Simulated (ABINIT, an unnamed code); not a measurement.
# LiBr (Fm-3m): Raman and infrared activity, part 2 of 3

Which lines does LiBr (Fm-3m) show in Raman and infrared spectra?

ABINIT 10.8.3; DFT LDA, scalar-relativistic, plane waves, PseudoDojo norm-conserving pseudopotentials.

So far. Step 5 (Zone-centre response): The acoustic modes at Γ come out as far as 0.1 cm⁻¹ from zero, where they should vanish, a small numerical error; the Born charges miss their sum rule by 5.4e-4 e, which is good. The relaxed cell has a = 5.310 Å (conventional setting).

## 6. Modes with the sum rule

anaddb reads the merged derivatives, imposes the acoustic sum rule and charge neutrality, and adds the LO-TO term along chosen directions.

The input, anaddb.abi:

```
ddb_filepath "gamma_DDB"
output_file "anaddb.abo"
outdata_prefix "anaddb"
asr 1
chneut 1
enunit 2
eivec 1
nph1l 1
qph1l 0.0 0.0 0.0 1.0
dieflag 1
nph2l 3
qph2l 
    1.0 0.0 0.0 0.0
    0.0 0.0 1.0 0.0
    1.0 1.0 1.0 0.0
nlflag 1
ramansr 1
alphon 1
prtmbm 1
```

The input, mrgddb.in:

```
gamma_DDB
merged
3
dfpt_gammao_DS2_DDB
dfpt_gammao_DS3_DDB
gso_DDB
```

Launch:

```console
$ mrgddb < mrgddb.in > mrgddb.log
$ OMP_NUM_THREADS=1 anaddb anaddb.abi > anaddb.log
```

anaddb.abo, the main output file:

```text
[banners, grids, parts of the stress and lines that vanish by symmetry left out]
-outvars_anaddb: echo values of input variables ----------------------

 Flags :
[...]
Dielectric Tensor and Effective Charges
[...]
Effective charge tensors after
[...]
1          1       -0.000000000       -0.000000000       -0.000000000
[...]
1          2       -0.000000000       -0.000000000       -0.000000000
[...]
1          3       -0.000000000       -0.000000000       -0.000000000
[...]
2          1       -0.000000000       -0.000000000       -0.000000000
[...]
2          2       -0.000000000       -0.000000000       -0.000000000
[...]
2          3       -0.000000000       -0.000000000       -0.000000000
[...]
Phonon wavevector (reduced coordinates) :  0.00000  0.00000  0.00000
 Phonon energies in Hartree :
[...]
Phonon energies in meV     :
-  0.000000E+00  0.000000E+00  0.000000E+00  2.434059E+01  2.434059E+01
-  2.434059E+01
 Phonon frequencies in cm-1    :
-  0.000000E+00  0.000000E+00  0.000000E+00  1.963201E+02  1.963201E+02
-  1.963201E+02
 Phonon frequencies in Thz     :
-  0.000000E+00  0.000000E+00  0.000000E+00  5.885527E+00  5.885527E+00
-  5.885527E+00
 Phonon energies in Kelvin  :
-  0.000000E+00  0.000000E+00  0.000000E+00  2.824608E+02  2.824608E+02
-  2.824608E+02
[...]
-  1  0.00000000E+00  0.00000000E+00 -2.51332131E-03
-     0.00000000E+00  0.00000000E+00  0.00000000E+00
-  2  0.00000000E+00  0.00000000E+00 -2.51331833E-03
-     0.00000000E+00  0.00000000E+00  0.00000000E+00
[...]
-  1  0.00000000E+00  2.51332131E-03  0.00000000E+00
-     0.00000000E+00  0.00000000E+00  0.00000000E+00
-  2  0.00000000E+00  2.51331833E-03  0.00000000E+00
-     0.00000000E+00  0.00000000E+00  0.00000000E+00
[...]
-  1  2.51332131E-03  0.00000000E+00  0.00000000E+00
-     0.00000000E+00  0.00000000E+00  0.00000000E+00
-  2  2.51331833E-03  0.00000000E+00  0.00000000E+00
-     0.00000000E+00  0.00000000E+00  0.00000000E+00
[...]
-  1  4.07734872E-07 -1.13291853E-06 -8.52748044E-03
-     0.00000000E+00  0.00000000E+00  0.00000000E+00
-  2  0.00000000E+00  0.00000000E+00  7.40755307E-04
-     0.00000000E+00  0.00000000E+00  0.00000000E+00
[...]
-  1  1.13223642E-07  8.52748045E-03 -1.13291312E-06
-     0.00000000E+00  0.00000000E+00  0.00000000E+00
-  2  0.00000000E+00 -7.40755308E-04  0.00000000E+00
-     0.00000000E+00  0.00000000E+00  0.00000000E+00
[...]
-  1  8.52748051E-03 -1.13169471E-07  4.07749911E-07
-     0.00000000E+00  0.00000000E+00  0.00000000E+00
-  2 -7.40755314E-04  0.00000000E+00  0.00000000E+00
-     0.00000000E+00  0.00000000E+00  0.00000000E+00
[...]
-     1          0.000000     0.000000    -0.000001     0.000001
-     2          0.000000     0.000001    -0.000000     0.000001
-     3          0.000001     0.000000    -0.000000     0.000001
-     4         -0.000000    -0.000000    -1.314398     1.314398
-     5         -0.000000     1.314398    -0.000000     1.314398
-     6          1.314398    -0.000000    -0.000000     1.314398
[...]
-   1     Real    0.0000E+00  0.0000E+00  0.0000E+00  0.0000E+00  0.0000E+00  0.0000E+00  0.0000E+00
[...]
-   2     Real    0.0000E+00  0.0000E+00  0.0000E+00  0.0000E+00  0.0000E+00  0.0000E+00  0.0000E+00
[...]
-   3     Real    0.0000E+00  0.0000E+00  0.0000E+00  0.0000E+00  0.0000E+00  0.0000E+00  0.0000E+00
[...]
-   4     Real    0.0000E+00  0.0000E+00  1.2658E-04  0.0000E+00  0.0000E+00  0.0000E+00  1.2658E-04
[...]
-   5     Real    0.0000E+00  1.2658E-04  0.0000E+00  0.0000E+00  0.0000E+00  0.0000E+00  1.2658E-04
[...]
-   6     Real    1.2658E-04  0.0000E+00  0.0000E+00  0.0000E+00  0.0000E+00  0.0000E+00  1.2658E-04
[...]
-         0.000000000       0.000000000       0.000000000
-         0.000000000       0.000000000       0.000000000
[...]
Phonon at Gamma, with non-analyticity in the
[...]
Phonon energies in Hartree :
[...]
Phonon energies in meV     :
-  0.000000E+00  0.000000E+00  0.000000E+00  2.434059E+01  2.434059E+01
-  4.307802E+01
 Phonon frequencies in cm-1    :
-  0.000000E+00  0.000000E+00  0.000000E+00  1.963201E+02  1.963201E+02
-  3.474477E+02
 Phonon frequencies in Thz     :
-  0.000000E+00  0.000000E+00  0.000000E+00  5.885527E+00  5.885527E+00
-  1.041622E+01
 Phonon energies in Kelvin  :
-  0.000000E+00  0.000000E+00  0.000000E+00  2.824608E+02  2.824608E+02
-  4.998997E+02
[...]
-  1  0.00000000E+00  0.00000000E+00 -2.51332131E-03
[...]
-  2  0.00000000E+00  0.00000000E+00 -2.51331833E-03
[...]
Phonon at Gamma, with non-analyticity in the
[...]
Phonon energies in Hartree :
[...]
Phonon energies in meV     :
-  0.000000E+00  0.000000E+00  0.000000E+00  2.434059E+01  2.434059E+01
-  4.307802E+01
 Phonon frequencies in cm-1    :
-  0.000000E+00  0.000000E+00  0.000000E+00  1.963201E+02  1.963201E+02
-  3.474477E+02
 Phonon frequencies in Thz     :
-  0.000000E+00  0.000000E+00  0.000000E+00  5.885527E+00  5.885527E+00
-  1.041622E+01
 Phonon energies in Kelvin  :
-  0.000000E+00  0.000000E+00  0.000000E+00  2.824608E+02  2.824608E+02
-  4.998997E+02
[...]
Phonon at Gamma, with non-analyticity in the
[...]
Phonon energies in Hartree :
[...]
Phonon energies in meV     :
-  0.000000E+00  0.000000E+00  0.000000E+00  2.434059E+01  2.434059E+01
-  4.307802E+01
 Phonon frequencies in cm-1    :
-  0.000000E+00  0.000000E+00  0.000000E+00  1.963201E+02  1.963201E+02
-  3.474477E+02
 Phonon frequencies in Thz     :
-  0.000000E+00  0.000000E+00  0.000000E+00  5.885527E+00  5.885527E+00
-  1.041622E+01
 Phonon energies in Kelvin  :
-  0.000000E+00  0.000000E+00  0.000000E+00  2.824608E+02  2.824608E+02
-  4.998997E+02
[...]
-  1  8.78688907E-06 -2.51317313E-03 -2.57769577E-05
[...]
-  2  8.78619647E-06 -2.51317083E-03 -2.57776092E-05
[...]
-  1  2.51329716E-03  8.71941741E-06  6.49742189E-06
[...]
-  2  2.51329485E-03  8.72008877E-06  6.49809588E-06
[...]
-  1  1.09802818E-03  5.40537191E-03 -6.50340009E-03
[...]
-  2 -9.53822418E-05 -4.69547595E-04  5.64929837E-04
[...]
-  1  6.87553272E-03 -4.38868666E-03 -2.48684606E-03
[...]
-  2 -5.97255823E-04  3.81231356E-04  2.16024467E-04
[...]
-         0.000000000       0.000000000       0.000000000
-         0.000000000       0.000000000       0.000000000
[...]
-         0.000000000       0.000000000       0.000000000
-         0.000000000       0.000000000       0.000000000
-         0.000000000       0.000000000       0.000000000
[...]
-         0.000000000       0.000000000       0.000000000
-         0.000000000       0.000000000       0.000000000
-         0.000000000       0.000000000       0.000000000
[...]
Direction                     Dielectric constant
[...]
0.00000   0.00000   1.00000     11.56401863
   1.00000   1.00000   1.00000     11.56401863
-
```

This step gave:

| Property | Result |
| --- | --- |
| mean static dielectric constant | 11.56 |
| highest mode moved by the LO-TO term | 347.4 cm⁻¹ |

No LO-TO term; unit eigenvectors of the mass-weighted matrix, from anaddb's displacements. Modes at Γ, with each element's share of the kinetic energy:

```csv
mode,frequency (cm⁻¹),symmetry,Li %,Br %
1,0.0,acoustic,8,92
2,0.0,acoustic,8,92
3,0.0,acoustic,8,92
4,196.3,T1u,92,8
5,196.3,T1u,92,8
6,196.3,T1u,92,8
```

Displacements in mode 4 (196.3 cm⁻¹), the largest set to 1:
```
Li1  0.00  0.00 -1.00
Br2  0.00  0.00  0.09
```

Trace of the oscillator strength, degenerate modes summed. Lines of the infrared spectrum (strongest = 100):

```csv
position (cm⁻¹),lines merged,"IR intensity, relative"
196,3,100
```

Static dielectric tensor (ions relaxed, fixed cell):

```
11.56  0.00  0.00
 0.00 11.56  0.00
 0.00  0.00 11.56
```

The rule moves no optical mode by more than 0.1 cm⁻¹.

## 7. Sum rules set otherwise (asr 0)

Without the rule the raw error of the acoustic modes shows.

Edit anaddb.abi of step 6 so:

```diff
@@ -3,4 +3,4 @@
 outdata_prefix "anaddb"
-asr 1
-chneut 1
+asr 0
+chneut 0
 enunit 2
```

mrgddb.in is that of step 6.

anaddb.abo, the main output file:

```text
[banners, grids, parts of the stress and lines that vanish by symmetry left out]
-outvars_anaddb: echo values of input variables ----------------------

 Flags :
[...]
Dielectric Tensor and Effective Charges
[...]
Effective charge tensors after
[...]
1          1       -0.000000000       -0.000000000       -0.000000000
[...]
1          2       -0.000000000       -0.000000000       -0.000000000
[...]
1          3       -0.000000000       -0.000000000       -0.000000000
[...]
2          1       -0.000000000       -0.000000000       -0.000000000
[...]
2          2       -0.000000000       -0.000000000       -0.000000000
[...]
2          3       -0.000000000       -0.000000000       -0.000000000
[...]
Phonon wavevector (reduced coordinates) :  0.00000  0.00000  0.00000
 Phonon energies in Hartree :
[...]
Phonon energies in meV     :
-  1.654181E-02  1.654185E-02  1.654198E-02  2.434063E+01  2.434063E+01
-  2.434063E+01
 Phonon frequencies in cm-1    :
-  1.334187E-01  1.334191E-01  1.334200E-01  1.963204E+02  1.963204E+02
-  1.963204E+02
 Phonon frequencies in Thz     :
-  3.999793E-03  3.999803E-03  3.999832E-03  5.885538E+00  5.885538E+00
-  5.885538E+00
 Phonon energies in Kelvin  :
-  1.919598E-01  1.919602E-01  1.919617E-01  2.824613E+02  2.824613E+02
-  2.824613E+02
[...]
-  1  0.00000000E+00  0.00000000E+00  2.51331268E-03
-     0.00000000E+00  0.00000000E+00  0.00000000E+00
-  2  0.00000000E+00  0.00000000E+00  2.51331907E-03
-     0.00000000E+00  0.00000000E+00  0.00000000E+00
[...]
-  1  0.00000000E+00 -2.51331268E-03  0.00000000E+00
-     0.00000000E+00  0.00000000E+00  0.00000000E+00
-  2  0.00000000E+00 -2.51331907E-03  0.00000000E+00
-     0.00000000E+00  0.00000000E+00  0.00000000E+00
[...]
-  1  2.51331269E-03  0.00000000E+00  0.00000000E+00
-     0.00000000E+00  0.00000000E+00  0.00000000E+00
-  2  2.51331908E-03  0.00000000E+00  0.00000000E+00
-     0.00000000E+00  0.00000000E+00  0.00000000E+00
[...]
-  1  3.33836907E-07 -1.16954735E-07  8.52748306E-03
-     0.00000000E+00  0.00000000E+00  0.00000000E+00
-  2  0.00000000E+00  0.00000000E+00 -7.40752771E-04
-     0.00000000E+00  0.00000000E+00  0.00000000E+00
[...]
-  1  9.57728927E-07 -8.52748301E-03 -1.16992228E-07
-     0.00000000E+00  0.00000000E+00  0.00000000E+00
-  2  0.00000000E+00  7.40752767E-04  0.00000000E+00
-     0.00000000E+00  0.00000000E+00  0.00000000E+00
[...]
-  1  8.52748301E-03  9.57733506E-07 -3.33823770E-07
-     0.00000000E+00  0.00000000E+00  0.00000000E+00
-  2 -7.40752766E-04  0.00000000E+00  0.00000000E+00
-     0.00000000E+00  0.00000000E+00  0.00000000E+00
[...]
-     1          0.000000    -0.000000     0.000379     0.000379
-     2          0.000000    -0.000379     0.000000     0.000379
-     3          0.000379    -0.000000     0.000000     0.000379
-     4         -0.000000     0.000000     1.314643     1.314643
-     5          0.000000    -1.314643    -0.000000     1.314643
-     6          1.314643     0.000000     0.000000     1.314643
[...]
-   1     Real    0.0000E+00  0.0000E+00  1.8182E-12  0.0000E+00  0.0000E+00  0.0000E+00  1.8182E-12
[...]
-   2     Real    0.0000E+00  1.8182E-12  0.0000E+00  0.0000E+00  0.0000E+00  0.0000E+00  1.8182E-12
[...]
-   3     Real    1.8182E-12  0.0000E+00  0.0000E+00  0.0000E+00  0.0000E+00  0.0000E+00  1.8182E-12
[...]
-   4     Real    0.0000E+00  0.0000E+00  1.2663E-04  0.0000E+00  0.0000E+00  0.0000E+00  1.2663E-04
[...]
-   5     Real    0.0000E+00  1.2663E-04  0.0000E+00  0.0000E+00  0.0000E+00  0.0000E+00  1.2663E-04
[...]
-   6     Real    1.2663E-04  0.0000E+00  0.0000E+00  0.0000E+00  0.0000E+00  0.0000E+00  1.2663E-04
[...]
-         0.000000000       0.000000000       0.000000000
-         0.000000000       0.000000000       0.000000000
[...]
Phonon at Gamma, with non-analyticity in the
[...]
Phonon energies in Hartree :
[...]
Phonon energies in meV     :
-  1.654181E-02  1.654185E-02  1.671613E-02  2.434063E+01  2.434063E+01
-  4.308353E+01
 Phonon frequencies in cm-1    :
-  1.334187E-01  1.334191E-01  1.348247E-01  1.963204E+02  1.963204E+02
-  3.474921E+02
 Phonon frequencies in Thz     :
-  3.999793E-03  3.999803E-03  4.041942E-03  5.885538E+00  5.885538E+00
-  1.041755E+01
 Phonon energies in Kelvin  :
-  1.919598E-01  1.919602E-01  1.939826E-01  2.824613E+02  2.824613E+02
-  4.999635E+02
[...]
-  1  0.00000000E+00  0.00000000E+00 -2.51331268E-03
[...]
-  2  0.00000000E+00  0.00000000E+00 -2.51331907E-03
[...]
Phonon at Gamma, with non-analyticity in the
[...]
Phonon energies in Hartree :
[...]
Phonon energies in meV     :
-  1.654185E-02  1.654198E-02  1.671597E-02  2.434063E+01  2.434063E+01
-  4.308353E+01
 Phonon frequencies in cm-1    :
-  1.334191E-01  1.334200E-01  1.348234E-01  1.963204E+02  1.963204E+02
-  3.474921E+02
 Phonon frequencies in Thz     :
-  3.999803E-03  3.999832E-03  4.041903E-03  5.885538E+00  5.885538E+00
-  1.041755E+01
 Phonon energies in Kelvin  :
-  1.919602E-01  1.919617E-01  1.939807E-01  2.824613E+02  2.824613E+02
-  4.999635E+02
[...]
Phonon at Gamma, with non-analyticity in the
[...]
Phonon energies in Hartree :
[...]
Phonon energies in meV     :
-  1.654183E-02  1.654193E-02  1.671603E-02  2.434063E+01  2.434063E+01
-  4.308353E+01
 Phonon frequencies in cm-1    :
-  1.334189E-01  1.334197E-01  1.348239E-01  1.963204E+02  1.963204E+02
-  3.474921E+02
 Phonon frequencies in Thz     :
-  3.999797E-03  3.999821E-03  4.041919E-03  5.885538E+00  5.885538E+00
-  1.041755E+01
 Phonon energies in Kelvin  :
-  1.919600E-01  1.919611E-01  1.939815E-01  2.824613E+02  2.824613E+02
-  4.999635E+02
[...]
-  1  2.03645234E-03 -1.23437208E-03 -8.03696515E-04
[...]
-  2  2.03645736E-03 -1.23437538E-03 -8.03698721E-04
[...]
-  1  1.45145166E-03  1.45043376E-03  1.45009451E-03
[...]
-  2  1.45189190E-03  1.45087400E-03  1.45053475E-03
[...]
-  1  1.09665993E-03  5.40624697E-03 -6.50290690E-03
[...]
-  2 -9.52630304E-05 -4.69621857E-04  5.64884887E-04
[...]
-  1  6.87575319E-03 -4.38761195E-03 -2.48814124E-03
[...]
-  2 -5.97272747E-04  3.81136578E-04  2.16136169E-04
[...]
-         0.000000000       0.000000000       0.000000000
-         0.000000000       0.000000000       0.000000000
[...]
-         0.000000000       0.000000000       0.000000000
-         0.000000000       0.000000000       0.000000000
-         0.000000000       0.000000000       0.000000000
[...]
-         0.000000000       0.000000000       0.000000000
-         0.000000000       0.000000000       0.000000000
-         0.000000000       0.000000000       0.000000000
[...]
Direction                     Dielectric constant
[...]
0.00000   0.00000   1.00000     11.56693057
   1.00000   1.00000   1.00000     11.56693057
-
```

Numbers from this step:

| Quantity | Value |
| --- | --- |
| mean static dielectric constant | 11.57 |

Zone-centre frequencies as printed; negative means imaginary. Modes:

```csv
mode,frequency (cm⁻¹)
1,0.13
2,0.13
3,0.13
4,196.3
5,196.3
6,196.3
```

(Continued in part 3 of 3.)

[Host names and launcher messages were left out of these logs when they were recorded.]

[Logs are printed without paths, hosts, clocks, repeated set-up lines and the standing remarks that a program may print on its own settings, such as how far it seeks lower states.]

[Hosts, paths, dates, database ids (printed as entryN), source tags and the programs' standing remarks are cut or masked in the printed files.]
